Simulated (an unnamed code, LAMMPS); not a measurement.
# Glassy 68TiO2-32SiO2 (mol %) (84 atoms) in motion

How do the atoms of glassy 68TiO2-32SiO2 (mol %) (84 atoms) move, and what local order do they keep?

Program: the unnamed code. Level of theory: Kohn-Sham DFT, PBE, PAW (set soft_2), plane waves. Results are calculated unless marked as measured.

This is a report of a sequence of runs, with most program output left out.

**1. The starting structure**

The cell holds 84 atoms: 19 Ti, 9 Si and 56 O. Its edges and angles: a = 10.322 Å, b = 10.322 Å, c = 10.322 Å, α = 90.0°, β = 90.0°, γ = 90.0°. 84 atoms (19 Ti, 9 Si, 56 O) placed at random at 3.07 g/cm³, melted at 4000 K for 10 ps at fixed volume with the Morse and Coulomb pair potential with partial charges (Pedone, Malavasi, Menziani, Cormack and Segre, J. Phys. Chem. B 110, 11780 (2006)). Quenched from 4000 K to 300 K at 10 K/ps and fixed volume, held 10 ps at zero pressure.

Limits known from the start: The quench rate of 10 K/ps is orders of magnitude faster than experiment, which tends to freeze in extra defects. The starting topology of bonds comes from the classical model. Only the Γ point is sampled, in a cell whose shortest periodic width is 10 Å.

**2. How the cell was made**

A classical potential makes the cell.

This step: classical MD, Morse and Coulomb pair potential with partial charges (Pedone, Malavasi, Menziani, Cormack and Segre, J. Phys. Chem. B 110, 11780 (2006)) (LAMMPS 22 Jul 2025 - Update 4).

in.lmp reads:

```
# melt-quench of Ti19Si9O56
units metal
atom_style charge
boundary p p p
region box block 0 10.3641 0 10.3641 0 10.3641
create_box 3 box
mass 1 47.8670   # Ti
mass 2 28.0850   # Si
mass 3 15.9990   # O
create_atoms 1 random 19 290670 NULL overlap 1.5 maxtry 2000
create_atoms 2 random 9 290677 NULL overlap 1.5 maxtry 2000
create_atoms 3 random 56 290684 NULL overlap 1.5 maxtry 2000
pair_style hybrid/overlay pedone 5.5 coul/long 8.0
pair_coeff * * coul/long
pair_coeff 1 3 pedone 0.024235 2.254703 2.708943 1   # Ti-O
pair_coeff 2 3 pedone 0.340554 2.006700 2.100000 1   # Si-O
pair_coeff 3 3 pedone 0.042395 1.379316 3.618701 22   # O-O
set type 1 charge 2.4
set type 2 charge 2.4
set type 3 charge -1.2
kspace_style pppm 1.0e-4
neigh_modify delay 0 every 1 check yes
thermo_style custom step time temp pe press density
thermo_modify norm yes
timestep 0.002
thermo 100
min_style cg
minimize 1e-4 1e-4 200 2000
reset_timestep 0
velocity all create 4000 290671 mom yes dist gaussian
fix lim all nve/limit 0.05
fix lan all langevin 4000 4000 0.2 290672 zero yes
thermo 500
run 1000 post no
# [... 7 lines left out ...]
fix md all nvt temp 4000 300 0.2
run 185000 post no
unfix md
thermo 1666
fix md all npt temp 300 300 0.2 iso 0 0 2
run 5000 post no
unfix md
write_dump all custom glass.dump id type xs ys zs modify sort id
```

Started as:

```bash
lmp -in in.lmp -log none -nocite
```

**3. Single point at the start**

The forces at the start show how far the geometry lies from a minimum of this functional.

input.yaml reads:

```yaml
crystal:
  lattice:
    - [10.32186, 0.0, 0.0]
    - [0.0, 10.32186, 0.0]
    - [0.0, 0.0, 10.32186]
  atoms:
    - { symbol: Ti, position: [0.72758, 0.44657, 0.63149] }
    - { symbol: Ti, position: [0.19778, 0.44008, 0.89855] }
    - { symbol: Ti, position: [0.58882, 0.73543, 0.33492] }
    - { symbol: Ti, position: [0.43357, 0.30709, 0.13866] }
    - { symbol: Ti, position: [0.49871, 0.71523, 0.67019] }
    - { symbol: Ti, position: [0.9774, 0.89282, 0.13668] }
    - { symbol: Ti, position: [0.26521, 0.64492, 0.41366] }
    - { symbol: Ti, position: [0.89763, 0.79262, 0.77324] }
[... 72 atom lines left out ...]
    - { symbol: O, position: [0.33102, 0.95744, 0.22542] }
    - { symbol: O, position: [0.60061, 0.58499, 0.70007] }
    - { symbol: O, position: [0.2593, 0.6038, 0.92333] }
    - { symbol: O, position: [0.08841, 0.47476, 0.05555] }
kpoints:
  mp_grid: { grid: [1, 1, 1] }
hamiltonian:
  xc: pbe
scf:
  occupations: { method: fixed }
output:
  forces: true
```

Started as:

```bash
dft run input.yaml --threads 4 --pin off --max-ram 8192MiB --backend cpu --events-out ev --progress --plain --runs-dir out
```

It took 11 s on 4 threads of Arm Neoverse V2, shared host; peak memory 1.4 GiB; 42 s of CPU time.

Read from the output:

* free energy: -85087.8504 eV
* free energy per atom: -1012.9506 eV/atom
* SCF cycles: 12
* r.m.s. force component: 1.105 eV/Å
* longest force: 4.94 eV/Å
* Fermi energy: 4.848 eV

The r.m.s. force component of 1.1 eV/Å sets the starting point.

Neighbours are counted within 2.64 Å (O-Ti), 2.16 Å (O-Si).

Length of the force by element and coordination:

```
element  coordination  atoms  mean length of the force (eV/Å)  spread  least  most
      O           all     56                             1.43   0.705  0.155  3.16
      O             2     43                             1.43   0.738  0.155  3.16
      O             3     13                             1.41   0.583  0.418  2.47
     Si           all      9                             2.87    1.11   1.58  4.94
     Ti           all     19                             1.97   0.628  0.788  3.13
     Ti             4      9                             2.01   0.645  0.788  2.87
     Ti             5      7                             2.00   0.678   1.23  3.13
     Ti             6      3                             1.77   0.367   1.34  2.24
```

**4. Dynamics at 400 K**

A Nosé–Hoover thermostat steers the temperature while disturbing the dynamics little. The time step is 1.0 fs.

Edit input.yaml of step 3 so:

```diff
@@ -15 +15,8 @@
   forces: true
+md:
+  timestep: 1.0
+  n_steps: 314
+  ensemble: nvt_nose_hoover
+  temperature: 400
+  initial_velocities: maxwell_boltzmann
+  seed: 1303
```

Wall time 33 min (4 threads); peak memory 1.5 GiB; 2.1 h of CPU time.

The program notes that it switched symmetry off.

Rows from the run:

```
time (fs)  T (K)  potential (meV/atom)  conserved (meV/atom)
      0.0    400                   0.0                  0.00
     21.0    455                  -7.6                 -0.03
     42.0    501                 -15.0                 -0.07
     63.0    448                 -10.6                 -0.04
     84.0    466                 -16.0                 -0.06
    105.0    449                 -16.6                 -0.06
    126.0    404                 -13.4                 -0.04
    147.0    369                 -10.8                 -0.04
    167.0    442                 -21.5                 -0.07
    188.0    460                 -25.2                 -0.08
    209.0    433                 -23.0                 -0.07
    230.0    408                 -21.2                 -0.07
    251.0    413                 -23.3                 -0.08
    272.0    413                 -24.4                 -0.08
    293.0    383                 -21.6                 -0.07
    314.0    352                 -18.4                 -0.05
```

Mean square displacement from the first frame to the last: Ti 0.15 Å², Si 0.10 Å², O 0.19 Å².

Table of mean square displacement by time lag:

| time lag (fs) | O (Å²) | Si (Å²) | Ti (Å²) |
| --- | --- | --- | --- |
| 1.0 | 6.4e-5 | 4.5e-5 | 2.3e-5 |
| 7.0 | 0.00302 | 0.00209 | 0.00109 |
| 14.0 | 0.0108 | 0.00704 | 0.00410 |
| 20.0 | 0.0190 | 0.0115 | 0.00767 |
| 27.0 | 0.0285 | 0.0152 | 0.0123 |
| 33.0 | 0.0360 | 0.0171 | 0.0162 |
| 40.0 | 0.0442 | 0.0186 | 0.0204 |
| 46.0 | 0.0507 | 0.0203 | 0.0238 |
| 53.0 | 0.0576 | 0.0232 | 0.0275 |
| 59.0 | 0.0627 | 0.0266 | 0.0305 |
| 66.0 | 0.0680 | 0.0309 | 0.0341 |
| 72.0 | 0.0721 | 0.0344 | 0.0371 |
| 79.0 | 0.0765 | 0.0376 | 0.0406 |
| 85.0 | 0.0802 | 0.0397 | 0.0435 |
| 92.0 | 0.0847 | 0.0420 | 0.0469 |
| 98.0 | 0.0889 | 0.0445 | 0.0497 |
| 105.0 | 0.0945 | 0.0483 | 0.0531 |
| 111.0 | 0.0996 | 0.0523 | 0.0561 |
| 118.0 | 0.106 | 0.0571 | 0.0595 |
| 124.0 | 0.111 | 0.0607 | 0.0623 |
| 131.0 | 0.117 | 0.0640 | 0.0654 |
| 137.0 | 0.122 | 0.0664 | 0.0681 |
| 144.0 | 0.126 | 0.0694 | 0.0712 |
| 150.0 | 0.130 | 0.0725 | 0.0740 |
| 157.0 | 0.135 | 0.0771 | 0.0776 |

Over the second half of 314 fs the temperature averages 413 K, falling from about 441 to 393 K (means over the first and last quarter of that half). The conserved energy stays within 0.092 meV/atom, peak to peak. From first frame to last O has the largest mean square displacement, 0.19 Å² at the end; the farthest move is 0.71 Å. The count of bonds goes from 128 in the first frame to 132 in the last, by one set of cutoffs: 1 pairs passed out of them and 5 came within. The run spans 0.31 ps, too short for its means to be equilibrium values.

**5. Distances and neighbours late in the run**

The g(r) is a mean over the second half; what follows it is taken at the last frame.

Bonds before and after, by the cutoffs listed below:

| pair | bonds before | bonds after | mean before (Å) | mean after (Å) | spread before (Å) | spread after (Å) |
| --- | --- | --- | --- | --- | --- | --- |
| O-Ti | 92 | 96 | 1.935 | 1.960 | 0.246 | 0.211 |
| O-Si | 36 | 36 | 1.636 | 1.656 | 0.055 | 0.045 |

Density 3.11 g/cm³, 13.09 Å³ an atom.

Mean of 14 frames. Pair distribution functions g(r), in bins of 0.2 Å:

```
r (Å)  total   O-O  O-Ti   O-Si  Ti-Ti  Ti-Si  Si-Si
 1.50   0.19  0.00  0.00   1.36   0.00   0.00   0.00
 1.70   2.10  0.00  2.17  10.13   0.00   0.00   0.00
 1.90   1.82  0.00  6.06   0.00   0.00   0.00   0.00
 2.10   0.43  0.00  1.43   0.00   0.00   0.00   0.00
 2.30   0.19  0.07  0.52   0.01   0.00   0.00   0.00
 2.50   0.53  0.99  0.26   0.05   0.00   0.00   0.00
 2.70   1.35  2.92  0.11   0.10   0.00   0.00   0.00
 2.90   1.12  2.30  0.09   0.14   0.40   0.40   0.99
 3.10   0.94  1.48  0.25   0.44   0.96   0.85   4.09
 3.30   0.90  0.90  0.41   0.74   1.51   3.31   2.58
 3.50   0.92  0.67  0.74   1.00   2.73   2.42   0.00
 3.70   1.04  0.72  1.16   1.41   2.82   0.52   0.00
 3.90   1.14  0.78  1.36   1.91   1.06   0.81   0.86
 4.10   1.07  0.65  1.56   1.72   0.48   0.73   0.60
 4.30   1.23  0.73  1.89   1.69   0.36   1.04   1.33
 4.50   1.17  0.78  1.76   1.21   0.82   1.44   1.38
 4.70   0.92  0.87  1.02   0.79   0.90   1.24   0.77
 4.90   0.96  1.08  0.84   0.64   1.01   1.47   0.78
 5.10   1.03  1.36  0.67   0.71   0.95   1.31   1.16
```

Bonds by pair of elements; cutoffs follow the first minimum of g(r), held within bounds set by covalent radii, and pairs that aren't listed don't count as bonded:

```csv
pair A-B,cutoff (Å),bonds,mean length (Å),spread (Å),shortest (Å),B about A,A about B
O-Ti,2.83,96,1.96,0.211,1.71,1.71,5.05
O-Si,2.12,36,1.66,0.045,1.53,0.643,4
```

How many atoms have how many bonded neighbours:

| element | mean | 2 | 3 | 4 | 5 | 6 |
| --- | --- | --- | --- | --- | --- | --- |
| O | 2.36 | 36 | 20 | 0 | 0 | 0 |
| Si | 4 | 0 | 0 | 9 | 0 | 0 |
| Ti | 5.05 | 0 | 0 | 6 | 6 | 7 |

Bond angles, per cent of each kind in bins of 5°:

| angle (°) | O-Ti-O | Ti-O-Ti | O-Si-O | Si-O-Ti |
| --- | --- | --- | --- | --- |
| 60–65 | 0.5 | 0.0 | 0.0 | 0.0 |
| 65–70 | 2.0 | 0.0 | 0.0 | 0.0 |
| 70–75 | 5.0 | 0.0 | 0.0 | 0.0 |
| 75–80 | 8.5 | 0.0 | 0.0 | 0.0 |
| 80–85 | 7.0 | 0.0 | 0.0 | 3.0 |
| 85–90 | 6.5 | 7.1 | 0.0 | 0.0 |
| 90–95 | 6.5 | 8.9 | 1.8 | 0.0 |
| 95–100 | 11.4 | 0.0 | 5.6 | 6.1 |
| 100–105 | 10.9 | 1.8 | 22.2 | 3.0 |
| 105–110 | 9.4 | 10.7 | 22.2 | 3.0 |
| 110–115 | 7.5 | 8.9 | 31.5 | 9.1 |
| 115–120 | 5.5 | 5.4 | 9.3 | 0.0 |
| 120–125 | 2.0 | 7.1 | 5.6 | 6.1 |
| 125–130 | 3.0 | 8.9 | 1.8 | 6.1 |
| 130–135 | 0.0 | 1.8 | 0.0 | 12.1 |
| 135–140 | 1.5 | 7.1 | 0.0 | 9.1 |
| 140–145 | 1.5 | 3.6 | 0.0 | 6.1 |
| 145–150 | 1.0 | 10.7 | 0.0 | 12.1 |
| 150–155 | 1.5 | 5.4 | 0.0 | 9.1 |
| 155–160 | 3.0 | 0.0 | 0.0 | 3.0 |
| 160–165 | 2.5 | 5.4 | 0.0 | 9.1 |
| 165–170 | 2.0 | 0.0 | 0.0 | 0.0 |
| 170–175 | 1.5 | 7.1 | 0.0 | 0.0 |
| 175–180 | 0.0 | 0.0 | 0.0 | 3.0 |

Bond angles (no mean is given where the spread exceeds 20°):

```
  angle  count  mean (°)  spread (°)
 O-Ti-O    201         -           -
Ti-O-Ti     56         -           -
 O-Si-O     54       109           7
Si-O-Ti     33         -           -
Si-O-Si      7       143        11.8
```

Oxygen atoms by the number of network formers (Si, P, Ge, B, Al, As, Ga) bound to them:

```csv
network formers bound to O,O atoms,per cent
0,27,48.2
1,22,39.3
2,7,12.5
```

Network units: each former by its oxygen neighbours and how many of them bridge to another former:

```csv
former,O neighbours,bridging O,atoms
Si,4,1,6
Si,4,2,1
Si,4,3,2
```

Bond length by coordination (bonds to H left out):

```
element  coordination  atoms  mean bond length (Å)
      O             2     36                  1.77
      O             3     20                  2.01
     Ti             4      6                  1.84
     Ti             5      6                  1.95
     Ti             6      7                  2.03
```

Rings of the network by King's shortest-path rule, up to 12 atoms, one path for each pair of neighbours; H, halogens, alkali and alkaline-earth atoms are left out, and the last column divides by all other atoms, bonded or not:

| ring size (atoms) | rings | per network atom |
| --- | --- | --- |
| 4 | 13 | 0.155 |
| 6 | 14 | 0.167 |
| 8 | 46 | 0.548 |
| 10 | 46 | 0.548 |
| 12 | 25 | 0.298 |

First main peaks of g(r), for some of the pairs, lie near 2.7 Å (O-O), 1.9 Å (O-Ti), 1.6 Å (O-Si), 3.6 Å (Ti-Ti), 3.4 Å (Ti-Si) and 3.1 Å (Si-Si). With the cutoffs above, 64 % of O atoms have 2, all Si atoms have 4 and 37 % of Ti atoms have 6 bonded neighbours. Counting bonds to Si alone, not to Ti, 12 % of the oxygens join two of these atoms and 39 % one; 48 % join none. The commonest Si unit has 4 oxygens, 1 of them shared with other formers (6 of 9 atoms). Rings of 8 and 10 atoms are the most common (32 % each of those counted); sizes run from 4 to 12, where the search stops.

[end of part 1 of 2]

[Logs are printed without paths, hosts, clocks, repeated set-up lines and the standing remarks that a program may print on its own settings, such as how far it seeks lower states.]

[Hosts, paths, dates, database ids (printed as entryN), source tags and the programs' standing remarks are cut or masked in the printed files.]
